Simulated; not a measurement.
# KF (Fm-3m): H_F, q = −1, part 2 of 3

One charge state (−1) of a hydrogen on a lattice site in KF (Fm-3m), run in a cell of 54 host atoms with 1 F taken out and 1 H put in.

Plane-wave PAW DFT, PBEsol and HSE06; relaxation and single points of a defect supercell at fixed charge in a uniform background.

So far: Starting point; Geometry, PBEsol.

### Step 3. Relaxation, HSE06

Level of this step: plane-wave PAW DFT, HSE06; relaxation of all atoms of a supercell at fixed charge in a uniform background; PAW set soft_1.

A change of functional changes the forces, most of all where a carrier localises, so the structure is relaxed again under HSE06.

The sampling is now the zone centre alone.

File qm1_M1.hrelax/input.yaml:

```yaml
crystal:
  checkpoint: "../qm1_M1.relax.run"
  host: checkpoint
total_charge: -1
basis:
  ecutwfc: 420
  xc_grid: 2
hamiltonian:
  xc: hse06
  pseudopotentials: { kind: paw, paw: { folder: soft_1 } }
kpoints:
  mp_grid: { grid: [1, 1, 1] }
magnetization:
  spin_polarized: true
  initial_magnetization: 1
  spin_locking: { lock_magnetization: hard }
scf:
  occupations: { method: fixed }
  max_iter: 80
output:
  forces: true
  charged_corrections:
    epsilon: 2.02
    static_epsilon: 6.21
    defect_position: [0.5, 0.5, 0.5]
relax:
  f_tol: 0.03
  max_steps: 40
  escape_saddle: false
checkpoint:
  read: "../qm1_M1.relax.run"
  write: "../qm1_M1.hrelax.run"
  compress: false
  write_wavefunctions: true
  write_every: 100000
```

Run with:

```sh
$ dft run input.yaml --threads 4 --pin off --max-ram 14131MiB --backend cpu --events-out ev --progress --plain --runs-dir out
```

Numbers of over 12 decimals in the logs are rounded to 6 here.

The log of the run:

```text
[...]
Warning: checkpoint.read: hamiltonian.xc differs: saved pbesol, current hse06; the SCF iterates under this deck's functional from the saved state
crystal.checkpoint: the structure is that of <dir>, a `relax` run, at its step 4: its result, under pbesol at a charge of -1 e; 54 atoms read, 0 with a starting moment; this deck's functional is hse06; crystal.structure_sha256 for this input is
exact exchange: scf.exx.singularity resolves to wigner_seitz, which cuts the screened interaction at the faces of the exchange supercell's Wigner-Seitz cell, so that each pair interacts once, at the shortest of its separations (the periodic images that this [...]
[...]
davidson cushion auto → on  (no smearing: the cushion is to keep the highest requested band from converging to the state above it; pin scf.eigensolver.cushion to override)
Crystal: 54 atoms, lattice volume = 1009.949 Å³
Basis set: ecut = 420 eV, 19795 PW (Γ), exchange–correlation on 160×160×160 points (8 copies of the dense FFT grid, shifted against one another)
Bands: 268, of which v1, the nominal top of the filled ones, is band 214 counted from 1 (213 counted from 0)
Symmetry: 1 space group operations
[...]
k-points: 1
[...]
Starting moments: Σ|m| = 1 μB on 54 of 54 sites; this step starts from the density that it was given
[...]
iter 1 solved again at ethr=2.78e-4 eV; its pass at ethr=1.00e-1 eV (dr2=1.19e0 eV) is discarded
[...]
SCF iter   8: F=-62614.671376 eV  HF=-62614.671377 eV  |F-HF|=2.44e-8  |Δ(HF+E_count)|=   1.62e-7  Δρ=1.29e-6 (↑1.29e-6 ↓1.24e-6)  dr2=3.52e-8  dr2_m=4.54e-9  M=1.000 μB ∫|m|=1.014 μB  ethr=6.58e-11  ⟨swp⟩=6.0  Hψ=1823  notcnv=0  defer=2
SCF 1 converged in 8 iterations: F = -62614.671376 eV  dr2 = 3.52e-8
[...]
Exchange kernel: α = 0.2500, screened, ω = 0.2079 Å⁻¹, Wigner–Seitz truncation, v(0) = 920.7640 eV·Å³, q-mesh 1×1×1, nearest image of the exchange supercell L = 11.26 Å, pair-density grid 45×45×45, without the augmentation charges, whose exchange is taken in [...]
Frozen-core exchange: fock
[...]
SCF iter   1: F=—  HF=-62633.569801 eV  |F-HF|=—  |Δ(HF+E_count)|=         —  Δρ=3.64e-3 (↑3.61e-3 ↓3.64e-3)  dr2=6.34e-1  dr2_m=9.51e-6  M=1.000 μB ∫|m|=1.020 μB  β_m=0.30  ethr=7.24e-5  ⟨swp⟩=5.0  Hψ=2922  notcnv=0
eigensolver tolerance schedule calibrated: the retry pair's looser diagonalisation under-reported the residual by θ = 0.50 (0.16/decade); [...]
SCF iter   2: F=—  HF=-62633.486588 eV  |F-HF|=—  |Δ(HF+E_count)|=   8.32e-2  Δρ=1.94e-3 (↑1.93e-3 ↓1.94e-3)  dr2=1.56e-1  dr2_m=2.92e-6  M=1.000 μB ∫|m|=1.019 μB  β_m=0.41  ethr=5.74e-5  ⟨swp⟩=3.0  Hψ=1385  notcnv=0
[...]
SCF iter   7: F=-62633.443509 eV  HF=-62633.443519 eV  |F-HF|=9.74e-6  |Δ(HF+E_count)|=   4.87e-5  Δρ=1.91e-5 (↑1.91e-5 ↓1.76e-5)  dr2=1.16e-5  dr2_m=6.65e-9  M=1.000 μB ∫|m|=1.017 μB  ethr=2.25e-8  ⟨swp⟩=5.0  Hψ=1585  notcnv=0
SCF 2 stopped early in 7 iterations: F = -62633.443509 eV  dr2 = 1.16e-5
  Residual-converged pass: ⟨swp⟩=3.0  Hψ=1495  notcnv=0  max |occ|·‖R‖ = 3.9e-6 eV (tolerance 6.7e-6 eV)  dr2=1.15e-5  dr2_m=6.59e-9  dr2_onsite=4.40e-7  max |Δocc| = 0.0e0
hybrid outer 1: dexx = +1.013e-1 eV, tail = 1.61e-4 eV
SCF iter   1: F=—  HF=-62633.444761 eV  |F-HF|=—  |Δ(HF+E_count)|=         —  Δρ=1.92e-5 (↑1.92e-5 ↓1.89e-5)  dr2=5.45e-6  dr2_m=1.41e-9  M=1.000 μB ∫|m|=1.017 μB  β_m=0.30  ethr=1.89e-7  ⟨swp⟩=3.0  Hψ=1336  notcnv=0
[...]
SCF iter   5: F=-62633.444762 eV  HF=-62633.444762 eV  |F-HF|=5.45e-8  |Δ(HF+E_count)|=   5.15e-8  Δρ=1.54e-6 (↑1.54e-6 ↓1.49e-6)  dr2=6.24e-8  dr2_m=7.22e-12  M=1.000 μB ∫|m|=1.017 μB  ethr=5.39e-11  ⟨swp⟩=3.0  Hψ=1185  notcnv=0
SCF 3 converged in 5 iterations: F = -62633.444762 eV  dr2 = 6.24e-8
[...]
hybrid outer 2: dexx = +1.906e-6 eV, tail = 1.72e-7 eV, Δε = 1.06e-3 eV (about 3.77e-5 eV left of the loop's levels), ΔF = 8.03e-4 eV/Å (tail 2.63e-4)
WARN: the filled states extend beyond the cell (their overlap across the Brillouin zone is 0.052, against 0 in a metal and nearly 1 for localised states). With one k-point a hybrid's gap, moments and forces can then be wrong. [...]
this state was not tested for a lower state beside it, because the functional holds exact exchange (a hybrid, or Hartree-Fock), whose exchange loop this test does not read (fock_operator); [...]
relax step   1: F+E_penalty+E_count = -62633.44476290 eV  Δ(F+E_penalty+E_count) = +0.000e0 eV  max|allowed force component| = 2.939e-2 eV/Å  Δτ_max = 0.0000 Å  (20 SCF iters, accepted)
hybrid SCF converged: 2 outer / 12 inner (+8 warm-up), last move |dexx| = 1.91e-6 eV, tail = 1.72e-7 eV
Magnetization: 1.0000 μB (214.0000 up, 213.0000 down)
Absolute magnetization: 1.0201 μB (∫|ρ↑−ρ↓|, with the PAW one-centre terms)
[...]
Per-site moments (μB) at R_I (Å): [(0.0043402, 1.093545), (0.00399424, 1.094479), (0.00446847, 1.094007), [... 51 left out ...]
Free energy (F): -62633.444763 eV
[...]
Internal energy: -62633.444763 eV  (E = F + TS)
E sigma→0 (E₀):  -62633.444763 eV
Fermi energy:    8.052093 (↑ 8.052093, ↓ 2.993551) eV
[...]
--- Forces (eV/Å), atoms counted from 1 ---
  atom   1  K     -0.00040609    -0.00027775    -0.00120910
  atom   2  F      0.00200358     0.00085079     0.00072807
  [... 25 atoms left out ...]
  atom  28  H      0.00060803     0.00064790    -0.00069022
  atom  29  K      0.00471485     0.00406503     0.02699651
  atom  30  F      0.00118459     0.00066007     0.00956039
  [... 2 atoms left out ...]
  atom  33  K      0.00425939     0.02938671     0.00430140
  [... 1 atom left out ...]
  atom  35  K     -0.02798292    -0.00315274    -0.00411330
  [... 4 atoms left out ...]
  atom  40  F      0.00417351    -0.00413420     0.00074617
  [... 4 atoms left out ...]
  atom  45  K      0.02857400     0.00419571     0.00281495
  atom  46  F      0.00826709     0.00201160     0.00089724
  atom  47  K     -0.00482387    -0.02790544    -0.00390369
  [... 3 atoms left out ...]
  atom  51  K     -0.00372199    -0.00342494    -0.02917028
  [... 3 atoms left out ...]
  max |Σ_I F_I| component: 3.25e-5 eV/Å
--- Charged-cell corrections in eV (Makov–Payne, q = -1.000 e, ε = 6.210) ---
[...]
E_corr1          = +0.333762  (monopole, q²α_M/2εL)
[...]
--- Band table (eV) ---
[...]
guard bands above this table: 25 of the run's 268 bands. The solve was not asked for them (output.publish_guard_bands: true or output.eigenvalues: true publishes all)
--- Relaxed structure (1 steps of the walk, 1 accepted, 0 SCFs on fresh bases) ---
  F+E_penalty+E_count = -62633.44476290 eV   max|allowed force component| = 2.939e-2 eV/Å
  atoms:
    - { symbol: K, position: [-0.000554, 0.000605, -0.000382] }
    - { symbol: F, position: [0.166045, 0.167126, 0.166278] }
    [... 25 atoms left out ...]
    - { symbol: H, position: [0.499451, 0.500603, 0.499552] }
    - { symbol: K, position: [0.330418, 0.331452, 0.668692] }
    - { symbol: F, position: [0.499248, 0.500328, 0.832821] }
    [... 2 atoms left out ...]
    - { symbol: K, position: [0.330269, 0.669638, 0.330550] }
    [... 1 atom left out ...]
    - { symbol: K, position: [0.330328, 0.669635, 0.668729] }
    [... 4 atoms left out ...]
    - { symbol: F, position: [0.832489, 0.167415, 0.499700] }
    [... 4 atoms left out ...]
    - { symbol: K, position: [0.668534, 0.331465, 0.330540] }
    - { symbol: F, position: [0.832485, 0.500454, 0.499487] }
    - { symbol: K, position: [0.668460, 0.331501, 0.668749] }
    [... 3 atoms left out ...]
    - { symbol: K, position: [0.668506, 0.669707, 0.330523] }
    [... 3 atoms left out ...]
```

It took 3.6 min on 4 threads of Arm Neoverse V1, shared host; peak memory 2.8 GiB.

Hardly anything moved in the relaxation; the energy changed by under 0.2 meV an atom.

The largest force component ends at 0.0294 eV/Å, within the tolerance of 0.03 eV/Å.

### Step 4. Single point on the relaxed structure

Exact exchange opens the gap and lessens the self-interaction that spreads bound carriers; this run is a single point that starts from the saved hybrid relaxation. This run also reports how far each state near the gap is spread, and the spin density at the nuclei.

The sampling is now one point at (¼, ¼, ¼).

File qm1_M1.hybq/input.yaml:

```yaml
crystal:
  checkpoint: "../qm1_M1.hrelax.run"
  host: checkpoint
total_charge: -1
basis:
  ecutwfc: 420
  xc_grid: 2
hamiltonian:
  xc: hse06
  pseudopotentials: { kind: paw, paw: { folder: soft_1 } }
kpoints:
  mp_grid: { grid: [1, 1, 1], shift: [0.25, 0.25, 0.25] }
magnetization:
  spin_polarized: true
  initial_magnetization: 1
  spin_locking: { lock_magnetization: hard }
scf:
  occupations: { method: fixed }
  max_iter: 80
output:
  forces: true
  charged_corrections:
    epsilon: 2.02
    static_epsilon: 6.21
    defect_position: [0.5, 0.5, 0.5]
  eigenvalues: true
  eigenstates: { localisation: true }
  populations: true
  efg: {}
  write_density: true
  write_potential: true
  volumetric_format: npy
checkpoint:
  read: "../qm1_M1.hrelax.run"
  write: "../qm1_M1.hybq.run"
  compress: false
  write_wavefunctions: false
  write_every: 100000
```

The log of the run:

```text
[...]
Warning: kpoints.mp_grid.shift: disabling space-group detection — at a shift other than 0 and half a step a hybrid functional's run that is held to the crystal's symmetry can end above its lowest state, and by default nothing tells of it, so the full k-mesh [...]
[...]
Crystal: 54 atoms, lattice volume = 1009.949 Å³
Basis set: ecut = 420 eV, 19795 PW (Γ), exchange–correlation on 160×160×160 points (8 copies of the dense FFT grid, shifted against one another)
Bands: 268, of which v1, the nominal top of the filled ones, is band 214 counted from 1 (213 counted from 0)
Symmetry: 1 space group operations
k-points: 1
[...]
Stability of the state it starts from, as read at its close in the collinear treatment: not read, because the functional holds exact exchange (a hybrid, or Hartree-Fock), whose exchange loop this test does not read (fock_operator); its run was given moments
[...]
--- Charged-cell corrections in eV (Makov–Payne, q = -1.000 e, ε = 2.020 of the electrons, 6.210 with the ions) ---
[...]
E_corr1          = +1.026070  (monopole, q²α_M/2εL)
  F Makov-Payne    = n/a  (the rows are of the electrons' constant alone; dft place-levels tells what screens the charge)
[...]
--- Band table (eV) ---
[...]
--- Löwdin populations: 54 sites ---
  site symbol       q [e]    m [muB]
     0      K      8.1650     0.0362
     1      F      7.8077     0.0044
  [... 25 atoms left out ...]
    27      H      1.6367     0.0228
    28      K      8.1793     0.0173
    29      F      7.8079     0.0038
  [... 2 atoms left out ...]
    32      K      8.1793     0.0173
  [... 1 atom left out ...]
    34      K      8.1793     0.0173
  [... 4 atoms left out ...]
    39      F      7.8077     0.0036
  [... 4 atoms left out ...]
    44      K      8.1793     0.0173
    45      F      7.8079     0.0038
    46      K      8.1793     0.0173
  [... 3 atoms left out ...]
    50      K      8.1793     0.0173
  [... 3 atoms left out ...]
  spilling = 0.004346 (of n_electrons = 427.000000)
[key lines of the parts left out:]
Magnetization: 1.0000 μB (214.0000 up, 213.0000 down)
Free energy (F): -62633.274405 eV
Fermi energy:    8.224985 (↑ 8.224985, ↓ 2.996560) eV
```

It took 11 min on 4 threads; peak memory 4.7 GiB; 42 min of CPU time.

Under HSE06 at one point at (¼, ¼, ¼) the largest force component on this structure is 0.03 eV/Å.

From eigenstates.tsv, first k-point; energies on the run's zero. The participation number counts the atoms that a state is spread over, of 54; bands count from 0.

```tsv
spin	band	energy (eV)	occupation	participation	largest share on	share
down	207	-0.157	1.00	18.5	F52	0.09
down	208	-0.157	1.00	18.4	F20	0.08
down	209	-0.154	1.00	20.8	F36	0.07
down	210	-0.121	1.00	22.7	F36	0.06
down	211	-0.121	1.00	22.7	F36	0.06
down	212	2.997	1.00	1.5	H28	0.83
down	213	8.456	0.00	53.0	F4	0.02
down	214	9.657	0.00	49.7	H28	0.05
down	215	10.018	0.00	20.8	H28	0.14
down	216	10.018	0.00	20.8	H28	0.14
down	217	10.328	0.00	35.3	H28	0.09
up	208	-0.162	1.00	18.3	F36	0.08
up	209	-0.162	1.00	20.9	F36	0.07
up	210	-0.126	1.00	22.8	F36	0.06
up	211	-0.126	1.00	22.8	F36	0.06
up	212	2.939	1.00	1.4	H28	0.83
up	213	8.225	1.00	52.9	F4	0.02
up	214	9.587	0.00	50.6	H28	0.04
up	215	9.979	0.00	22.8	H28	0.13
up	216	9.979	0.00	22.8	H28	0.13
up	217	10.271	0.00	37.8	H28	0.08
up	218	10.437	0.00	36.0	K1	0.08
```

Under HSE06 at one point at (¼, ¼, ¼), the highest filled state is spin up, spread over 53 of 54 atoms, and the lowest empty one, 0.23 eV above it, is spin down, spread over 53 of 54 atoms.

Valence electrons by atom (Löwdin), nearest atoms first, with the excess over far atoms of the same element, which can also hold differences between inequivalent host sites (the log counts sites from 0):

```tsv
atom	distance from the centre (Å)	electrons	excess
H28	0.01	1.637	-
K47	2.69	8.179	0.015
K45	2.69	8.179	0.015
K29	2.69	8.179	0.015
K51	2.69	8.179	0.015
K35	2.69	8.179	0.015
K33	2.70	8.179	0.015
F46	3.74	7.808	0.000
```

The largest moments in the atoms' spheres: H28 0.01, K15 0.01, K11 0.01, K39 0.01, K31 0.01, K23 0.01 μB.

Contact couplings A = (2/3) μ0 ge μB gN μN ρs / (2S h), for each element's most abundant magnetic isotope:

```tsv
atom	isotope	distance from the centre (Å)	contact spin density (e/Å³)	A (MHz)
F4	19F	6.49	0.382	238.2
F8	19F	6.50	0.382	238.1
F52	19F	6.50	0.382	238.0
F20	19F	6.50	0.382	237.9
F48	19F	6.50	0.382	237.9
F36	19F	6.50	0.381	237.7
F42	19F	5.30	0.347	216.6
F18	19F	5.31	0.347	216.6
F50	19F	5.31	0.347	216.5
F6	19F	5.31	0.347	216.5
```

Spin density in the ac plane at fractional y = 0.500, through the centre, with atoms of F and H within 0.45 Å of it.

Ten even steps from '0' (-0.02 × 1e-2 e/Å³) to '9' (1.77 × 1e-2 e/Å³), each cell a mean:
```
00000000000000000111110000000000
00000000000000000001110000000000
00000000000000000000110000000000
00002310000000013100010000320000
00000100000000000000011000110000
00000000000000000000001100000000
00000000000000000000001110000000
10000000000000000000000011110001
00000000000000000000000000011111
00000000000000000000000000000111
00000000000000232000000000000001
10002200000000289310000000230001
10000200000000147510000000010000
11000000000000001100000000000000
11110000000000000000000000000000
11111100000000000000000000000000
00000011110000000000000000000001
00000000110000000000000000000000
00000000011000000000000000000000
00001310001000021000000000120000
00000110001100012000000000131000
00000000000110000000000000000000
00000000000111100000000000000000
00000000001111111000011000000000
```
Columns run along a (11.3 Å), rows up along c (11.3 Å). Atoms in or near the plane, at fractional coordinates: F at (0.17, 0.17), F at (0.17, 0.50), F at (0.17, 0.83), F at (0.50, 0.17), H at (0.50, 0.50), F at (0.50, 0.83), F at (0.83, 0.17), F at (0.83, 0.50), F at (0.83, 0.83).

(Part 2 of 3 ends here.)

[Logs are printed without paths, hosts, clocks, repeated set-up lines and the standing remarks that a program may print on its own settings, such as how far it seeks lower states.]

[Hosts, paths, dates, database ids (printed as entryN), source tags and the programs' standing remarks are cut or masked in the printed files.]

[A defect's name tells the site on which it was built; relaxed atoms can leave that site.]

[For some hosts the program warned that the k-mesh of the response run may be too coarse for force constants and the static dielectric constant; such warnings are not shown here.]
